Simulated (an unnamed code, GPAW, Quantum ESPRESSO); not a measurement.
# The (001) face of ZrSnTe (12-atom slab): surface electronic structure, part 7 of 10

How far below the vacuum do the levels of the (001) face of ZrSnTe (12-atom slab) lie, and where along the normal do they sit?

What experiments report for this system:
- Band energy, binding energy of the turning point of the alpha2 band along Gamma-X, below Fermi level: 80 meV (ARPES; flux-grown single crystal cleaved in situ, Zr and Te terminated (001) surface; surface-derived band, mainly from the top unit cell; compare with a slab calculation, not bulk). “Emergence of topological bands on the surface of ZrSnTe crystal”, 2016, arxiv:1601.07294.

unnamed code, Quantum ESPRESSO 7.5 and GPAW 26.7.0; DFT, LDA, plane-wave PAW, default files, scalar-relativistic (the session's first sound run).

So far, work function, upper face (eV): step 3 (relaxation, LDA) 4.79; step 4 (bands by layer, LDA) 4.80; step 5 (with spin–orbit coupling, LDA spin-orbit) 4.78; step 8 (Quantum ESPRESSO: planar potential) 4.82.

### Step 10. Quantum ESPRESSO: bands

Level of this step: DFT, LDA, plane waves, ultrasoft GBRV pseudopotentials, scalar-relativistic (Quantum ESPRESSO).

The bands are solved at chosen points on the fixed potential, and their plane-wave coefficients give each state's share by layer.

Input file bands.in:

```
&control
  calculation = 'bands'
  prefix = 'pes'
  outdir = './tmp'
  pseudo_dir = './pp'
  verbosity = 'high'
/
&system
  ibrav = 0
  nat = 12
  ntyp = 3
  ecutwfc = 40.0
  ecutrho = 200.0
  occupations = 'smearing'
  nbnd = 81
  smearing = 'fd'
  degauss = 0.00367
/
&electrons
  conv_thr = 7.2e-08
  mixing_beta = 0.3
  electron_maxstep = 120
  mixing_mode = 'local-TF'
  diago_full_acc = .true.
/
ATOMIC_SPECIES
Te 127.6000 te_lda_v1.uspp.F.UPF
Zr 91.2240 zr_lda_v1.uspp.F.UPF
Sn 118.7100 sn_lda_v1.4.uspp.F.UPF
CELL_PARAMETERS angstrom
 4.097079260 0.000000000 0.000000000
 0.000000000 4.097079260 0.000000000
 0.000000000 0.000000000 31.473378870
ATOMIC_POSITIONS crystal
Te 1.000000000 0.500000000 0.742364237
Zr 0.500000000 1.000000000 0.708712667
Sn 0.500000000 0.500000000 0.637697396
Sn 1.000000000 1.000000000 0.637697396
Zr 1.000000000 0.500000000 0.566001049
Te 0.500000000 1.000000000 0.533334430
Te 1.000000000 0.500000000 0.466665570
Zr 0.500000000 1.000000000 0.433998951
Sn 0.500000000 0.500000000 0.362302604
Sn 1.000000000 1.000000000 0.362302604
Zr 1.000000000 0.500000000 0.291287333
Te 0.500000000 1.000000000 0.257635763
K_POINTS crystal
34
 0.50000000 0.50000000 0.00000000 1
 0.46428571 0.46428571 0.00000000 1
 0.42857143 0.42857143 0.00000000 1
 0.39285714 0.39285714 0.00000000 1
 0.35714286 0.35714286 0.00000000 1
 0.32142857 0.32142857 0.00000000 1
 ! [... 26 more points ...]
 0.50000000 0.40000000 0.00000000 1
 0.50000000 0.45000000 0.00000000 1
```

Launch:

```console
> OMP_NUM_THREADS=1 mpirun -n 4 pw.x -nk 4 -in bands.in > bands.out
```

The log of the run:

```text
[banner, memory and clock lines left out]
Program PWSCF v.7.5 starts

          URL

     Atomic positions and unit cell read from directory:
     ./tmp/pes.save/

     Message from routine setup:
     using ibrav=0 with symmetry is DISCOURAGED, use correct ibrav instead

     G-vector sticks info

     bravais-lattice index     =            0
     lattice parameter (alat)  =       7.7424  a.u.
     unit-cell volume          =    3565.2394 (a.u.)^3
     number of atoms/cell      =           12
     number of atomic types    =            3
     number of electrons       =       128.00
     number of Kohn-Sham states=           81
     kinetic-energy cutoff     =      40.0000  Ry
     charge density cutoff     =     200.0000  Ry
     Exchange-correlation=  SLA  PZ   NOGX NOGC
                           (   1   1   0   0   0   0   0)

     celldm(1)=   7.742358  celldm(2)=   0.000000  celldm(3)=   0.000000
     celldm(4)=   0.000000  celldm(5)=   0.000000  celldm(6)=   0.000000

     crystal axes: (cart. coord. in units of alat)
               a(1) = (   1.000000   0.000000   0.000000 )
               a(2) = (   0.000000   1.000000   0.000000 )
               a(3) = (   0.000000   0.000000   7.681906 )

     reciprocal axes: (cart. coord. in units 2 pi/alat)
               b(1) = (  1.000000  0.000000  0.000000 )
               b(2) = (  0.000000  1.000000  0.000000 )
               b(3) = (  0.000000  0.000000  0.130176 )

     PseudoPot. # 1 for Te read from file:
     ./pp/te_lda_v1.uspp.F.UPF
     Pseudo is Ultrasoft + core correction, Zval =  6.0
     Generated by new atomic code, or converted to UPF format
     Using radial grid of  891 points,  5 beta functions with:
                l(1) =   0
                l(2) =   0
                l(3) =   1
                l(4) =   1
                l(5) =   2
     Q(r) pseudized with  6 coefficients,  rinner =    1.800   1.800   1.800
                                                       1.800   1.800

     PseudoPot. # 2 for Zr read from file:
     ./pp/zr_lda_v1.uspp.F.UPF
     Pseudo is Ultrasoft + core correction, Zval = 12.0
     Generated by new atomic code, or converted to UPF format
     Using radial grid of  887 points,  6 beta functions with:
                l(1) =   0
                l(2) =   0
                l(3) =   1
                l(4) =   1
                l(5) =   2
                l(6) =   2
     Q(r) pseudized with  6 coefficients,  rinner =    1.200   1.200   1.200
                                                       1.200   1.200

     PseudoPot. # 3 for Sn read from file:
     ./pp/sn_lda_v1.4.uspp.F.UPF
     Pseudo is Ultrasoft + core correction, Zval = 14.0
     Generated by new atomic code, or converted to UPF format
     Using radial grid of  891 points,  6 beta functions with:
                l(1) =   0
                l(2) =   0
                l(3) =   1
                l(4) =   1
                l(5) =   2
                l(6) =   2
     Q(r) pseudized with  8 coefficients,  rinner =    1.350   1.350   1.350
                                                       1.350   1.350

     atomic species   valence    mass     pseudopotential
     Te                6.00   127.60000     Te( 1.00)
     Zr               12.00    91.22400     Zr( 1.00)
     Sn               14.00   118.71000     Sn( 1.00)

     16 Sym. Ops., with inversion, found ( 8 have fractional translation)

                                    s                        frac. trans.

      isym =  1     identity

 cryst.   s( 1) = (     1          0          0      )
                  (     0          1          0      )
                  (     0          0          1      )

 cart.    s( 1) = (  1.0000000  0.0000000  0.0000000 )
                  (  0.0000000  1.0000000  0.0000000 )
                  (  0.0000000  0.0000000  1.0000000 )

      isym =  2     180 deg rotation - cart. axis [0,0,1]

 cryst.   s( 2) = (    -1          0          0      )
                  (     0         -1          0      )
                  (     0          0          1      )

 cart.    s( 2) = ( -1.0000000  0.0000000  0.0000000 )
                  (  0.0000000 -1.0000000  0.0000000 )
                  (  0.0000000  0.0000000  1.0000000 )

      isym =  3     180 deg rotation - cart. axis [0,1,0]

 cryst.   s( 3) = (    -1          0          0      )    f =(  0.5000000 )
                  (     0          1          0      )       ( -0.5000000 )
                  (     0          0         -1      )       (  0.0000000 )

 cart.    s( 3) = ( -1.0000000  0.0000000  0.0000000 )    f =(  0.5000000 )
                  (  0.0000000  1.0000000  0.0000000 )       ( -0.5000000 )
                  (  0.0000000  0.0000000 -1.0000000 )       (  0.0000000 )

      isym =  4     180 deg rotation - cart. axis [1,0,0]

 cryst.   s( 4) = (     1          0          0      )    f =(  0.5000000 )
                  (     0         -1          0      )       (  0.5000000 )
                  (     0          0         -1      )       (  0.0000000 )

 cart.    s( 4) = (  1.0000000  0.0000000  0.0000000 )    f =(  0.5000000 )
                  (  0.0000000 -1.0000000  0.0000000 )       (  0.5000000 )
                  (  0.0000000  0.0000000 -1.0000000 )       (  0.0000000 )

      isym =  5     180 deg rotation - cart. axis [1,1,0]

 cryst.   s( 5) = (     0          1          0      )
                  (     1          0          0      )
                  (     0          0         -1      )

 cart.    s( 5) = (  0.0000000  1.0000000  0.0000000 )
                  (  1.0000000  0.0000000  0.0000000 )
                  (  0.0000000  0.0000000 -1.0000000 )

      isym =  6     180 deg rotation - cart. axis [1,-1,0]

 cryst.   s( 6) = (     0         -1          0      )
                  (    -1          0          0      )
                  (     0          0         -1      )

 cart.    s( 6) = (  0.0000000 -1.0000000  0.0000000 )
                  ( -1.0000000  0.0000000  0.0000000 )
                  (  0.0000000  0.0000000 -1.0000000 )

      isym =  7      90 deg rotation - cart. axis [0,0,-1]

 cryst.   s( 7) = (     0         -1          0      )    f =(  0.5000000 )
                  (     1          0          0      )       (  0.5000000 )
                  (     0          0          1      )       (  0.0000000 )

 cart.    s( 7) = (  0.0000000  1.0000000  0.0000000 )    f =(  0.5000000 )
                  ( -1.0000000  0.0000000  0.0000000 )       (  0.5000000 )
                  (  0.0000000  0.0000000  1.0000000 )       (  0.0000000 )

      isym =  8      90 deg rotation - cart. axis [0,0,1]

 cryst.   s( 8) = (     0          1          0      )    f =(  0.5000000 )
[...]
k(    1) = (   0.5000000   0.5000000   0.0000000), wk =   0.0588235
        k(    2) = (   0.4642857   0.4642857   0.0000000), wk =   0.0588235
        k(    3) = (   0.4285714   0.4285714   0.0000000), wk =   0.0588235
        k(    4) = (   0.3928571   0.3928571   0.0000000), wk =   0.0588235
        k(    5) = (   0.3571429   0.3571429   0.0000000), wk =   0.0588235
        k(    6) = (   0.3214286   0.3214286   0.0000000), wk =   0.0588235
        k(    7) = (   0.2857143   0.2857143   0.0000000), wk =   0.0588235
        k(    8) = (   0.2500000   0.2500000   0.0000000), wk =   0.0588235
        k(    9) = (   0.2142857   0.2142857   0.0000000), wk =   0.0588235
        k(   10) = (   0.1785714   0.1785714   0.0000000), wk =   0.0588235
        k(   11) = (   0.1428571   0.1428571   0.0000000), wk =   0.0588235
        k(   12) = (   0.1071429   0.1071429   0.0000000), wk =   0.0588235
        k(   13) = (   0.0714286   0.0714286   0.0000000), wk =   0.0588235
        k(   14) = (   0.0357143   0.0357143   0.0000000), wk =   0.0588235
        k(   15) = (   0.0000000   0.0000000   0.0000000), wk =   0.0588235
        k(   16) = (   0.0500000   0.0000000   0.0000000), wk =   0.0588235
[...]
cryst. coord.
[...]
k(   27) = (   0.5000000   0.1000000   0.0000000), wk =   0.0588235
        k(   28) = (   0.5000000   0.1500000   0.0000000), wk =   0.0588235
        k(   29) = (   0.5000000   0.2000000   0.0000000), wk =   0.0588235
        k(   30) = (   0.5000000   0.2500000   0.0000000), wk =   0.0588235
        k(   31) = (   0.5000000   0.3000000   0.0000000), wk =   0.0588235
        k(   32) = (   0.5000000   0.3500000   0.0000000), wk =   0.0588235
        k(   33) = (   0.5000000   0.4000000   0.0000000), wk =   0.0588235
        k(   34) = (   0.5000000   0.4500000   0.0000000), wk =   0.0588235

     Dense  grid:   170367 G-vectors     FFT dimensions: (  36,  36, 270)

     Smooth grid:   121863 G-vectors     FFT dimensions: (  32,  32, 240)

     The potential is recalculated from file :
     ./tmp/pes.save/charge-density

     negative rho (up, down):  2.488E-01 0.000E+00
     Starting wfcs are  104 randomized atomic wfcs

     Band Structure Calculation
     Davidson diagonalization with overlap

     Computing kpt #:     1  of     9 on this pool

     Computing kpt #:     2  of     9 on this pool

     Computing kpt #:     3  of     9 on this pool
     c_bands:  1 eigenvalues not converged

     Computing kpt #:     4  of     9 on this pool

     Computing kpt #:     5  of     9 on this pool

     Computing kpt #:     6  of     9 on this pool

     Computing kpt #:     7  of     9 on this pool

     Computing kpt #:     8  of     9 on this pool

     Computing kpt #:     9  of     9 on this pool

     ethr =  5.62E-11,  avg # of iterations = 83.0

     End of band structure calculation

          k = 0.5000 0.5000 0.0000 ( 15168 PWs)   bands (ev):

   -45.2160 -45.2160 -45.1617 -45.1617 -23.3067 -23.3067 -23.3067 -23.3067
   -23.2943 -23.2943 -23.2923 -23.2923 -23.2760 -23.2760 -23.1871 -23.1871
   -17.0614 -17.0614 -17.0614 -17.0614 -16.8713 -16.8713 -16.8687 -16.8687
   -16.8189 -16.8189 -16.8189 -16.8189 -16.6440 -16.6440 -16.6419 -16.6419
   -16.5646 -16.5646 -16.5645 -16.5645  -7.0159  -7.0159  -6.4029  -6.4029
    -2.7048  -2.7048  -2.7041  -2.7041  -0.9164  -0.9164  -0.8100  -0.8100
    -0.6017  -0.6017   0.6956   0.6956   0.6968   0.6968   1.2910   1.2910
     1.4613   1.4613   2.4505   2.4505   2.4953   2.4953   2.5504   2.5504
     5.5829   5.5829   6.1734   6.1734   6.1949   6.1949   6.2366   6.2366
     6.3532   6.3532   6.6121   6.6121   7.1408   7.1408   7.2406   7.2406
     7.3636

          k = 0.4643 0.4643 0.0000 ( 15213 PWs)   bands (ev):

   -45.2160 -45.2160 -45.1617 -45.1617 -23.3063 -23.3062 -23.3062 -23.3061
   -23.2939 -23.2938 -23.2919 -23.2917 -23.2761 -23.2761 -23.1873 -23.1872
   -17.0627 -17.0627 -17.0544 -17.0544 -16.8704 -16.8703 -16.8669 -16.8669
   -16.8220 -16.8220 -16.8168 -16.8168 -16.6459 -16.6459 -16.6428 -16.6428
   -16.5704 -16.5704 -16.5643 -16.5643  -7.0358  -7.0090  -6.4077  -6.4077
    -2.8826  -2.8718  -2.6848  -2.6840  -1.0067  -0.9009  -0.6849  -0.6287
[...]
7.3459

          k = 0.4286 0.4286 0.0000 ( 15203 PWs)   bands (ev):

[...]
7.3661

          k = 0.3929 0.3929 0.0000 ( 15225 PWs)   bands (ev):

[...]
7.4980

          k = 0.3571 0.3571 0.0000 ( 15233 PWs)   bands (ev):

[...]
7.5975

          k = 0.3214 0.3214 0.0000 ( 15211 PWs)   bands (ev):

[...]
7.4918

          k = 0.2857 0.2857 0.0000 ( 15213 PWs)   bands (ev):

[...]
7.3080

          k = 0.2500 0.2500 0.0000 ( 15237 PWs)   bands (ev):

[...]
7.1790

          k = 0.2143 0.2143 0.0000 ( 15211 PWs)   bands (ev):

[...]
7.3524

          k = 0.1786 0.1786 0.0000 ( 15181 PWs)   bands (ev):

[...]
7.7428

          k = 0.1429 0.1429 0.0000 ( 15167 PWs)   bands (ev):

[...]
7.9558

          k = 0.1071 0.1071 0.0000 ( 15199 PWs)   bands (ev):

[...]
7.7170

          k = 0.0714 0.0714 0.0000 ( 15195 PWs)   bands (ev):

[...]
7.5816

          k = 0.0357 0.0357 0.0000 ( 15183 PWs)   bands (ev):

[...]
7.5138

          k = 0.0000 0.0000 0.0000 ( 15183 PWs)   bands (ev):

[...]
7.4933

          k = 0.0500 0.0000 0.0000 ( 15195 PWs)   bands (ev):

[...]
7.4863

[...]
k = 0.5000 0.1000 0.0000 ( 15290 PWs)   bands (ev):

[...]
7.7575

          k = 0.5000 0.1500 0.0000 ( 15268 PWs)   bands (ev):

[...]
7.9420

          k = 0.5000 0.2000 0.0000 ( 15268 PWs)   bands (ev):

[...]
8.1534

          k = 0.5000 0.2500 0.0000 ( 15278 PWs)   bands (ev):

[...]
8.1627

          k = 0.5000 0.3000 0.0000 ( 15240 PWs)   bands (ev):

[...]
7.8438

          k = 0.5000 0.3500 0.0000 ( 15208 PWs)   bands (ev):

[...]
7.5236

          k = 0.5000 0.4000 0.0000 ( 15210 PWs)   bands (ev):

[...]
7.4204

          k = 0.5000 0.4500 0.0000 ( 15230 PWs)   bands (ev):

[...]
-17.0586 -17.0586 -17.0586 -17.0586 -16.8699 -16.8699 -16.8673 -16.8673
   -16.8194 -16.8194 -16.8194 -16.8194 -16.6454 -16.6454 -16.6433 -16.6433
   -16.5673 -16.5673 -16.5673 -16.5673  -7.0222  -7.0222  -6.4075  -6.4075
    -2.7871  -2.7871  -2.7804  -2.7804  -0.9472  -0.9472  -0.6484  -0.6484
    -0.4898  -0.4898   0.6668   0.6668   0.7278   0.7278   1.2389   1.2389
     1.5164   1.5164   2.3511   2.3511   2.5223   2.5223   2.6365   2.6365
     5.5855   5.5855   6.1563   6.1563   6.1836   6.1836   6.2241   6.2241
     6.3531   6.3531   6.6153   6.6153   7.1648   7.1648   7.2097   7.2097
     7.3836

     XML data file, pseudopotentials, collected wavefunctions

```

A(k,E), total over k along the path and E. Zero: Fermi level.

Values in eV⁻¹, 12 rows by 16 columns, each cell a mean:
```
 6.2  6.5  6.0  5.1  2.4  2.8  3.9  3.6  2.9  4.8  5.5  3.9  3.0  3.0  5.2  6.2
 9.7  9.3  8.4  8.4  7.6  3.7  2.5  4.3  7.7  6.2  7.0  9.3 10.0 10.1 10.1  9.6
 2.2  2.3  3.4  4.7  5.8  9.5  9.7  9.3  6.0  5.0  3.4  2.3  3.3  2.9  2.4  2.2
 0.1  0.1  0.2  1.4  3.6  1.5  1.9  1.3  1.9  4.1  4.6  4.0  1.2  0.2  0.1  0.1
 0.2  0.7  2.5  4.4  4.1  4.8  3.3  3.8  4.5  5.0  6.1  6.6  4.9  2.2  0.7  0.2
 6.2  5.1  3.8  2.4  3.1  7.5  8.0  8.3  7.6  4.8  1.1  1.3  4.7  4.7  5.7  6.2
 3.8  4.4  5.5  6.0  6.0  4.1  6.4  5.4  4.7  5.1  7.0  7.4  5.6  4.9  3.1  3.9
 5.2  6.2  4.8  4.1  4.3  3.7  3.8  3.1  2.6  2.4  1.2  0.6  2.2  6.1  6.5  5.1
 2.3  3.3  3.9  3.9  3.0  3.3  1.4  2.9  2.1  2.2  2.7  2.1  2.1  2.0  3.7  2.3
 4.1  2.4  1.4  1.2  1.8  0.6  1.0  0.9  1.7  1.3  1.6  2.1  2.1  1.9  2.1  4.0
 0.3  0.5  1.8  1.5  0.1  0.0  0.0  0.0  0.6  1.3  0.1  0.1  0.1  0.1  0.1  0.3
 3.9  2.3  0.3  0.1  0.0  0.0  0.0  0.0  0.0  0.9  0.7  0.0  0.0  0.2  3.4  4.0
```
Columns: k along the path (Å⁻¹) from 0 to 2.62; rows upwards: E (eV) from -7.7 to 3.07.

Peaks of A(k,E) at the labelled points: for each region the eleven nearest the zero at most, each over 6 % of that point's highest, and the highest may be left out; weight and spread sum the levels within three half widths or 0.3 eV, so near peaks share levels. Peaks of the spectral function, the first 40 of 96 rows:

| point | weight on | E (eV) | A (1/eV) | weight near the peak | rms spread of levels (eV) |
| --- | --- | --- | --- | --- | --- |
| M | total | -3.72 | 25.68 | 4 | 0.001 |
| M | total | -3.12 | 13.89 | 4 | 0.085 |
| M | total | -2.96 | 13.94 | 4 | 0.085 |
| M | total | -1.92 | 25.59 | 6 | 0.041 |
| M | total | 1.16 | 12.95 | 2 | 0 |
| M | total | 1.78 | 32.48 | 8 | 0.069 |
| M | total | 1.92 | 17.14 | 10 | 0.161 |
| M | total | 2.2 | 13.86 | 4 | 0.129 |
| M | total | 2.72 | 15.68 | 5 | 0.082 |
| M | total | 2.82 | 16.47 | 5 | 0.082 |
| M | total | 2.94 | 9.064 | 5 | 0.082 |
| M | top | -7.12 | 1.163 | 0.182 | 0 |
| M | top | -3.72 | 12.6 | 1.979 | 0.001 |
| M | top | -1.92 | 7.306 | 1.441 | 0.032 |
| M | top | 1.16 | 4.299 | 0.672 | 0 |
| M | top | 1.82 | 7.326 | 1.956 | 0.061 |
| M | top | 1.94 | 6.866 | 2.172 | 0.112 |
| M | top | 2.2 | 1.735 | 1.139 | 0.101 |
| M | top | 2.72 | 3.17 | 1.191 | 0.089 |
| M | top | 2.82 | 3.62 | 1.191 | 0.089 |
| M | top | 2.94 | 2.907 | 1.191 | 0.089 |
| M | middle | -5.34 | 12.17 | 2.15 | 0.034 |
| M | middle | -3.12 | 9.164 | 2.986 | 0.085 |
| M | middle | -2.96 | 11.28 | 2.986 | 0.085 |
| M | middle | -1.88 | 2.196 | 0.501 | 0.046 |
| M | middle | 1.16 | 1.632 | 0.24 | 0 |
| M | middle | 1.76 | 13.76 | 2.343 | 0.03 |
| M | middle | 2.2 | 6.558 | 1.067 | 0.063 |
| M | middle | 2.72 | 3.819 | 0.975 | 0.062 |
| M | middle | 2.82 | 3.483 | 0.975 | 0.062 |
| Γ | total | -1.8 | 11.13 | 7 | 0.099 |
| Γ | total | -1.64 | 28.43 | 7 | 0.099 |
| Γ | total | -1.06 | 13.29 | 2 | 0 |
| Γ | total | -0.76 | 6.956 | 1 | 0 |
| Γ | total | 0.36 | 12.32 | 4 | 0.133 |
| Γ | total | 0.64 | 13.02 | 6 | 0.149 |
| Γ | total | 0.8 | 17.52 | 7 | 0.154 |
| Γ | total | 1.02 | 15.54 | 7 | 0.159 |
| Γ | total | 1.14 | 14.62 | 4 | 0.067 |
| Γ | total | 1.74 | 7.416 | 2 | 0.071 |

Levels are drawn here with a half width of 0.05 eV, so heights of A(k,E) don't compare between steps with other widths.

(Continued in part 8 of 10.)

[Logs are printed without paths, hosts, clocks, repeated set-up lines and the standing remarks that a program may print on its own settings, such as how far it seeks lower states.]

[Hosts, paths, dates, database ids (printed as entryN), source tags and the programs' standing remarks are cut or masked in the printed files.]

[Maps of the electrostatic potential energy from the unnamed code leave out the sawtooth potential of an applied field or a dipole correction, so their vacuum need not be flat; work functions include it.]
